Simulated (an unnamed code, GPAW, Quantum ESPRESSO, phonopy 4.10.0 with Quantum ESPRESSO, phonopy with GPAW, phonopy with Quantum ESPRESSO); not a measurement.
# NaH (Fm-3m): bases and programs for finite displacements

How far do programs and bases agree on the phonons of NaH (Fm-3m)?

Method: DFT PBEsol, scalar-relativistic, plane waves, PseudoDojo norm-conserving pseudopotentials (first level), in Quantum ESPRESSO 7.5.

**1. Starting point**

It takes space group Fm-3m (No. 225, cubic). The conventional cell has a = 4.880 Å, b = 4.880 Å, c = 4.880 Å, α = 90.00°, β = 90.00°, γ = 90.00°. Na has 6 H at 2.44 Å nearest. Nearest to H lie 6 Na at 2.44 Å. Farther neighbours are not listed.

**2. A first look**

A cheap run with smearing and empty bands tells whether the crystal has a gap, which sets the smearing width and the k meshes later on.

This step: DFT PBEsol, scalar-relativistic, plane waves, PAW; PAW set soft_1 (unnamed code).

Contents of input.yaml:

```yaml
crystal:
  lattice:
    - [-2.44, 0.0, 2.44]
    - [0.0, 2.44, 2.44]
    - [-2.44, 2.44, 0.0]
  atoms:
    - { symbol: Na, position: [0.0, 0.0, 0.0] }
    - { symbol: H, position: [0.5, 0.5, 0.5] }
kpoints:
  mp_grid: { grid: [6, 6, 6] }
hamiltonian:
  xc: pbesol
  pseudopotentials: { kind: paw, paw: { folder: soft_1 }, xc_functional: pbe }
scf:
  occupations: { method: gaussian, width: 0.1 }
output:
  forces: true
  stress: true
  eigenvalues: true
```

Command:

```
> dft run input.yaml --threads 4 --pin off --max-ram 9216MiB --backend cpu --events-out ev --progress --plain --runs-dir out
```

Numbers of over 12 decimals in the logs are rounded to 6 here.

What it wrote:

```text
Engine: dft, aarch64-unknown-linux-gnu
Pseudopotentials: kind: paw
Pseudopotential: Na, paw, valence charge 9, recommended cutoff 420 eV (normal), soft_1/Na.paw
Pseudopotential: H, paw, valence charge 1, recommended cutoff 420 eV (normal), soft_1/H.paw
Functional definition: PBEsol
  exchange = pbesol_x
  correlation = pbesol_c
Crystal: 2 atoms, lattice volume = 29.054 Å³
Basis set: ecut = 420 eV, 537 PW (Γ), exchange–correlation on 48×48×48 points (8 copies of the dense FFT grid, shifted against one another)
Bands: 9, of which v1, the nominal top of the filled ones, is band 5 counted from 1 (4 counted from 0)
Symmetry: 48 space group operations
Space group: Fm-3m (ITA 225), of the structure as read, at distance tolerance 3.1e-5 Å
k-points: 16 of 216
Non-local potential: Na, projectors of the file, l = 0: 3, l = 1: 2, l = 2: 1
Non-local potential: H, projectors of the file, l = 0: 2, l = 1: 1
[...]
E_core_change = 0.054694  (= ΣΔE_core)
  E_smearing   = -0.000000  (= −TS)
  E_closure    = -0.000000  (closes the sum)
  Σ components = -1491.905411   (vs F -1491.905411, Δ=0.00e0)
--- Forces (eV/Å), atoms counted from 1 ---
  atom   1  Na     0.00000000     0.00000000     0.00000000
  atom   2  H     -0.00000000    -0.00000000     0.00000000
  max |Σ_I F_I| component: 8.05e-31 eV/Å
--- Stress (GPa, compression-positive) ---
       -1.185238      -0.000000       0.000000
       -0.000000      -1.185238       0.000000
        0.000000      -0.000000      -1.185238
  P = ⅓ Tr σ = -1.1852 GPa (-11.852 kbar)
--- Band table (eV; the first three rows and the last of 16) ---
  k-point 0: bands = ["-49.3930", "-21.4405", "-21.4405", "-21.4405", "-3.0121", "10.7816", "15.7733", "15.7733", "15.7733"]
  k-point 1: bands = ["-49.3915", "-21.4625", "-21.4432", "-21.4432", "-2.5473", "9.2337", "12.5711", "14.7109", "14.7109"]
  k-point 2: bands = ["-49.3885", "-21.5060", "-21.4485", "-21.4485", "-1.2988", "5.9676", "11.3420", "13.9071", "13.9071"]
  k-point 15: bands = ["-49.3850", "-21.5063", "-21.4822", "-21.4715", "0.5712", "5.5812", "7.4296", "9.0185", "15.1420"]
[key lines of the parts left out:]
SCF converged after 6 iterations
Free energy (F): -1491.905411 eV
Fermi energy:    2.356839 eV
```

Elapsed: 0.7 s, on 4 threads of Arm Neoverse V2, shared host; peak memory 0.24 GiB; 0.97 s of CPU time.

Worked out from the results:

```
pressure          : -1.185 GPa
gap on the k-mesh : 3.568 eV
volume per atom   : 14.53 Å³
```

A gap of 3.6 eV opens on this mesh, so the crystal is taken as an insulator; the start stands at -1.2 GPa.

**3. Relaxing the cell, Quantum ESPRESSO PBEsol**

A level has its own equilibrium cell, which is sought here; levels that aren't relaxed below take the first one's cell. Plane waves with PseudoDojo NC potentials: the basis doesn't move with the atoms and converges with the cutoff.

This step: DFT PBEsol, scalar-relativistic, plane waves, PseudoDojo norm-conserving pseudopotentials (Quantum ESPRESSO 7.5).

Contents of relax.py:

```python
import os
import numpy as np
from ase.io import read, write
from ase.calculators.espresso import Espresso, EspressoProfile
from ase.constraints import FixSymmetry
from ase.optimize import BFGS
from ase.filters import FrechetCellFilter

def calculator(label):
    return Espresso(profile=EspressoProfile(command='mpirun -n 4 pw.x -nk 4', pseudo_dir=os.path.abspath('pseudo')), directory=label,
                    pseudopotentials={'Na': 'Na.upf', 'H': 'H.upf'}, kpts=(8, 8, 8),
                    input_data=dict(ecutwfc=92.0, ecutrho=368.0, occupations='smearing', smearing='gaussian', degauss=0.002, conv_thr=1e-10,
                                    mixing_beta=0.7, electron_maxstep=200, tprnfor=True, tstress=True))

atoms = read('POSCAR')
atoms.set_constraint(FixSymmetry(atoms, symprec=1e-3))
atoms.calc = calculator('relax')
opt = BFGS(FrechetCellFilter(atoms), trajectory='relax.traj')
if not opt.run(fmax=0.002, steps=80):
    raise RuntimeError('relaxation not converged')
print('cell', atoms.cell.cellpar().round(4), 'volume per atom', round(atoms.get_volume() / len(atoms), 4))
```

Contents of POSCAR:

```
Na H 
 1.0000000000000000
    -2.4399999999999999    0.0000000000000000    2.4399999999999999
     0.0000000000000000    2.4399999999999999    2.4399999999999999
    -2.4399999999999999    2.4399999999999999    0.0000000000000000
 Na  H  
   1   1
Direct
 -0.0000000000000000  0.0000000000000000 -0.0000000000000000
  0.5000000000000000  0.5000000000000000  0.5000000000000000
```

Command:

```
> python relax.py
```

What it wrote:

```text
[clock times left out]
Step          Energy          fmax
BFGS:    0    -1257.747341        0.106610
BFGS:    1    -1257.747816        0.102334
BFGS:    2    -1257.753133        0.005418
BFGS:    3    -1257.753151        0.000227
cell [ 3.3889  3.3889  3.3889 60.     60.     60.    ] volume per atom 13.7602
```

Step by step:

```csv
step,energy less that of the first step (eV),volume (Å³)
1,0.0000,29.05
2,-0.0005,28.99
3,-0.0058,27.44
4,-0.0058,27.52
```

| conventional cell, symmetrised | before | after | change |
| --- | --- | --- | --- |
| a (Å) | 4.880 | 4.793 | -1.8 % |
| b (Å) | 4.880 | 4.793 | -1.8 % |
| c (Å) | 4.880 | 4.793 | -1.8 % |
| volume (Å³/atom) | 14.53 | 13.76 | -5.3 % |

The relaxed structure:

```cif
data_structure
_symmetry_space_group_name_H-M 'P 1'
_symmetry_Int_Tables_number 1
_cell_length_a 3.3889
_cell_length_b 3.3889
_cell_length_c 3.3889
_cell_angle_alpha 60.000
_cell_angle_beta 60.000
_cell_angle_gamma 60.000
_cell_volume 27.52
loop_
_atom_site_label
_atom_site_type_symbol
_atom_site_fract_x
_atom_site_fract_y
_atom_site_fract_z
_atom_site_occupancy
Na1 Na 0.00000 0.00000 0.00000 1
H2 H 0.50000 0.50000 0.50000 1
```

Worked out from the results:

* volume per atom: 13.76 Å³

The cutoff is raised for this step, since the stress converges more slowly than the forces and a low one would shrink the cell.

**4. Forces on displaced supercells, Quantum ESPRESSO PBEsol (own cell)**

Moving one atom of a 2×2×2 supercell by 0.01 Å and reading all forces gives a row of force constants; symmetry keeps the number of cells small.

Contents of forces.py:

```python
import os
import numpy as np
from ase.io import read, write
from ase.calculators.espresso import Espresso, EspressoProfile
from glob import glob

def calculator(label):
    return Espresso(profile=EspressoProfile(command='mpirun -n 4 pw.x -nk 4', pseudo_dir=os.path.abspath('pseudo')), directory=label,
                    pseudopotentials={'Na': 'Na.upf', 'H': 'H.upf'}, kpts=(4, 4, 4),
                    input_data=dict(ecutwfc=76.0, ecutrho=304.0, occupations='smearing', smearing='gaussian', degauss=0.002, conv_thr=1e-10,
                                    mixing_beta=0.7, electron_maxstep=200, tprnfor=True, tstress=False))

forces = []
for name in sorted(glob('POSCAR-*')):
    atoms = read(name, format='vasp')
    atoms.calc = calculator(name.replace('POSCAR', 'disp'))
    forces.append(atoms.get_forces())
    print(name, 'energy', round(atoms.get_potential_energy(), 6), 'eV  largest force', round(float(abs(forces[-1]).max()), 5), 'eV/A', flush=True)
np.save('forces.npy', np.array(forces))
```

Contents of POSCAR:

```
Na H 
 1.0000000000000000
    -2.3963006999999994    0.0000000000000000    2.3963006999999994
     0.0000000000000000    2.3963007000000007    2.3963006999999998
    -2.3963006999999994    2.3963007000000007    0.0000000000000000
 Na  H  
   1   1
Direct
 -0.0000000000000000  0.0000000000000000 -0.0000000000000000
  0.4999999999999999  0.4999999999999999  0.5000000000000001
```

Contents of displace.py:

```python
import phonopy
from phonopy.interface.calculator import read_crystal_structure, write_supercells_with_displacements

cell, info = read_crystal_structure('POSCAR', interface_mode='vasp')
ph = phonopy.Phonopy(cell, supercell_matrix=[2, 2, 2], primitive_matrix='P')
ph.generate_displacements(distance=0.01)
write_supercells_with_displacements('vasp', ph.supercell, ph.supercells_with_displacements)
ph.save('phonopy_disp.yaml')
print(len(ph.supercells_with_displacements), 'displaced supercells of', len(ph.supercell), 'atoms')
```

Command:

```
> python displace.py
> python forces.py
```

What it wrote:

```text
POSCAR-001 energy -10061.989333 eV  largest force 0.02102 eV/A
POSCAR-002 energy -10061.989398 eV  largest force 0.01249 eV/A
```

Hardware: 4 MPI ranks.

The largest force components lie between 0.012 and 0.021 eV/Å.

**5. From forces to phonons, Quantum ESPRESSO PBEsol (own cell)**

Forces over shifts give the constants, symmetry fills in the rest, and the drift of the forces is removed so that the acoustic modes vanish at Γ. Only wavevectors that fit the supercell are exact.

Contents of phonons.py:

```python
import numpy as np
import phonopy

ph = phonopy.load('phonopy_disp.yaml', produce_fc=False, is_nac=False)
f = np.load('forces.npy')
ph.forces = f - f.mean(axis=1, keepdims=True)
ph.produce_force_constants()
ph.symmetrize_force_constants()
ph.run_mesh([2, 2, 2], is_gamma_center=True)
for q, w, x in zip(ph.mesh.qpoints, ph.mesh.weights, ph.mesh.frequencies):
    print('q', np.round(q, 4), 'weight', w, 'THz', np.round(x, 3))
ph.run_mesh([15, 15, 15], is_gamma_center=True)
ph.run_thermal_properties(temperatures=[100, 300], cutoff_frequency=0.05)
for t, F, S, C in zip(*ph.thermal_properties.thermal_properties):
    print(f'T {t:.0f} K  F {F:.3f} kJ/mol  S {S:.3f} J/K/mol  Cv {C:.3f} J/K/mol')
```

Command:

```
> python phonons.py
```

What it wrote:

```text
q [0. 0. 0.] weight 1 THz [-0.    -0.     0.    17.007 17.007 17.007]
q [-0.5  0.   0. ] weight 4 THz [ 4.668  4.668  7.704 17.562 17.562 26.255]
q [-0.5 -0.5  0. ] weight 3 THz [ 5.037  5.037  6.756 20.359 20.359 25.081]
T 100 K  F 15.314 kJ/mol  S 8.379 J/K/mol  Cv 15.149 J/K/mol
T 300 K  F 10.862 kJ/mol  S 34.858 J/K/mol  Cv 34.270 J/K/mol
```

Numbers from this step:

* share of modes beyond 3i cm⁻¹ on the dense interpolated mesh: 0
* mean frequency: 433.8 cm⁻¹
* Debye temperature (second moment): 945 K
* logarithmic mean frequency: 342.7 cm⁻¹
* lowest frequency on the path: 0 cm⁻¹
* highest optical zone-centre mode (no LO-TO term): 567.3 cm⁻¹
* lowest optical zone-centre mode: 567.3 cm⁻¹
* lowest mode on the q mesh (acoustic ones at the zone centre apart): 155.7 cm⁻¹
* zero-point energy per atom: 80.68 meV
* heat capacity at 300 K: 17.14 J/(mol atoms K)
* vibrational entropy at 300 K: 17.44 J/(mol atoms K)

No LO-TO term; unit eigenvectors of the mass-weighted matrix. The modes at Γ (shares of kinetic energy by element, %):

```csv
mode,frequency (cm⁻¹),symmetry,Na %,H %
1,0.0,T1u,96,4
2,0.0,T1u,96,4
3,0.0,T1u,96,4
4,567.3,T1u,4,96
5,567.3,T1u,4,96
6,567.3,T1u,4,96
```

Displacements in mode 5 (567.3 cm⁻¹), the largest set to 1:
```
Na1  0.01 -0.03 -0.04
H2  -0.15  0.73  1.00
```

Frequencies (cm⁻¹) at each irreducible wavevector; negative means imaginary. Frequencies by wavevector:

```
q (fractions)  star  mode 1  mode 2  mode 3  mode 4  mode 5  mode 6
        0 0 0     1       0       0       0   567.3   567.3   567.3
     -0.5 0 0     4   155.7   155.7     257   585.8   585.8   875.8
  -0.5 -0.5 0     3     168     168   225.4   679.1   679.1   836.6
```

Phonopy, no LO-TO term. The phonon branches at the labelled points (cm⁻¹):

```csv
point,branch 1,branch 2,branch 3,branch 4,branch 5,branch 6
Γ,0,0,0,567,567,567
halfway,133,133,177,625,625,713
X,168,168,225,679,679,837
halfway,168,180,224,670,700,826
U,166,204,218,646,747,795
jump to K,166,204,218,646,747,795
halfway,119,152,200,569,645,750
Γ,0,0,0,567,567,567
halfway,109,109,188,577,577,736
L,156,156,257,586,586,876
halfway,163,183,238,618,680,833
W,182,207,207,678,762,762
halfway,175,183,222,678,704,815
X,168,168,225,679,679,837
```

The phonon branches as a text plot (rows in cm⁻¹):

```
    858 |                                       ******
    821 |          ******                     **      **     ****
    785 |        **      *******             *          ** **
    748 |       *        *  *   *           *           *****
    712 |      *       **    **  *         *           *     **
    675 |     *   *******      *  *                   *  ********
    639 |    * ***       ***    ** *     **          * **
    602 |  ****             ***   ***   *       *******
    566 |***                   *****************
    529 |
    493 |
    456 |
    420 |
    383 |
    347 |
    310 |
    274 |                                        **
    237 |          *******  ***               ***  ******    ****
    201 |       ***     *********           **        ********
    164 |     ** ************* ****        *    *****************
    128 |    ****             **** *      *  ***
     91 |   **                   ****    ****
     55 | **                       **** **
     18 |**                          ***
         Γ           X  U|K            Γ         L        W     X
```

The phonon density of states has structure finer than the step of the table below, so its rows give means over 50 cm⁻¹, whole bins alone (the curve runs from -10 to 911 cm⁻¹). Peaks (cm⁻¹: height): H 597.9: 0.0160, 806.3: 0.0151; Na 163.7: 0.0409, 221.6: 0.0288.

Phonopy on the run's constants, 21x21x21 mesh, Gaussian sigma 6.6 cm-1. Table of phonon density of states by wavenumber; means over each step; values in 1/cm⁻¹/cell:

| wavenumber (cm⁻¹) | H | Na |
| --- | --- | --- |
| 50 | 3.2e-5 | 8.7e-4 |
| 100 | 1.1e-4 | 0.00451 |
| 150 | 1.5e-4 | 0.0256 |
| 200 | 4.3e-5 | 0.0207 |
| 250 | 4.7e-6 | 0.00796 |
| 300 | 0 | 4.5e-7 |
| 350 | 0 | 0 |
| 400 | 0 | 0 |
| 450 | 0 | 0 |
| 500 | 0 | 0 |
| 550 | 0.00209 | 5.1e-5 |
| 600 | 0.0149 | 1.5e-4 |
| 650 | 0.0140 | 8.0e-5 |
| 700 | 0.00816 | 3.1e-5 |
| 750 | 0.00525 | 1.3e-5 |
| 800 | 0.0114 | 9.9e-6 |
| 850 | 0.00381 | 4.5e-7 |

Harmonic thermodynamic functions per atom, summed by phonopy over a mesh off the zone centre; melting is ignored. Thermodynamic functions:

| T (K) | F_vib (meV/atom) | S (J/mol-atom/K) | C_V (J/mol-atom/K) |
| --- | --- | --- | --- |
| 0 | 80.68 | 0 | 0 |
| 50 | 80.59 | 0.784 | 2.433 |
| 100 | 79.35 | 4.199 | 7.578 |
| 200 | 71.23 | 11.3 | 13.16 |
| 300 | 56.25 | 17.44 | 17.14 |
| 400 | 35.36 | 22.75 | 19.68 |
| 500 | 9.35 | 27.32 | 21.25 |
| 600 | -21.08 | 31.29 | 22.23 |
| 700 | -55.35 | 34.77 | 22.88 |
| 800 | -93.02 | 37.86 | 23.33 |
| 900 | -133.7 | 40.63 | 23.65 |
| 1000 | -177.1 | 43.13 | 23.88 |

The lowest mode on the 2×2×2 mesh, acoustic ones at Γ apart, lies at 156 cm⁻¹.

**6. Forces on displaced supercells, GPAW LDA szp(dzp)**

Atomic orbitals (szp(dzp)) on a grid make a smaller and less complete basis than plane waves.

This step: DFT LDA, scalar-relativistic, numerical atomic orbitals (szp(dzp)), GPAW PAW setups (GPAW 26.7.0).

Contents of forces.py:

```python
import os
import numpy as np
from ase.io import read, write
from gpaw import GPAW, FermiDirac
from glob import glob
from ase.parallel import parprint, world

def calculator(label):
    return GPAW(mode='lcao', basis='szp(dzp)', h=0.14, xc='LDA', kpts={'size': (4, 4, 4), 'gamma': True},
                occupations=FermiDirac(0.01), convergence={'density': 1e-7}, maxiter=200, txt=label + '.txt')

forces = []
for name in sorted(glob('POSCAR-*')):
    atoms = read(name, format='vasp')
    atoms.calc = calculator(name.replace('POSCAR', 'disp'))
    forces.append(atoms.get_forces())
    parprint(name, 'energy', round(atoms.get_potential_energy(), 6), 'eV  largest force', round(float(abs(forces[-1]).max()), 5), 'eV/A', flush=True)
if world.rank == 0:
    np.save('forces.npy', np.array(forces))
```

POSCAR is that of step 4.

displace.py is that of step 4.

Command:

```
> python displace.py
> mpirun -n 4 gpaw python forces.py
```

What it wrote:

```text
POSCAR-001 energy -41.940423 eV  largest force 0.01569 eV/A
POSCAR-002 energy -41.940442 eV  largest force 0.01241 eV/A
```

Numbers from this step:

| Item | Value |
| --- | --- |
| net force left over, by displaced cell | 8.00e-5, 2.90e-4 eV/Å |

The largest force components lie between 0.012 and 0.016 eV/Å.

(Continued in part 2 of 2.)

[Host names and launcher messages were left out of these logs when they were recorded.]

[Logs are printed without paths, hosts, clocks, repeated set-up lines and the standing remarks that a program may print on its own settings, such as how far it seeks lower states.]

[Hosts, paths, dates, database ids (printed as entryN), source tags and the programs' standing remarks are cut or masked in the printed files.]
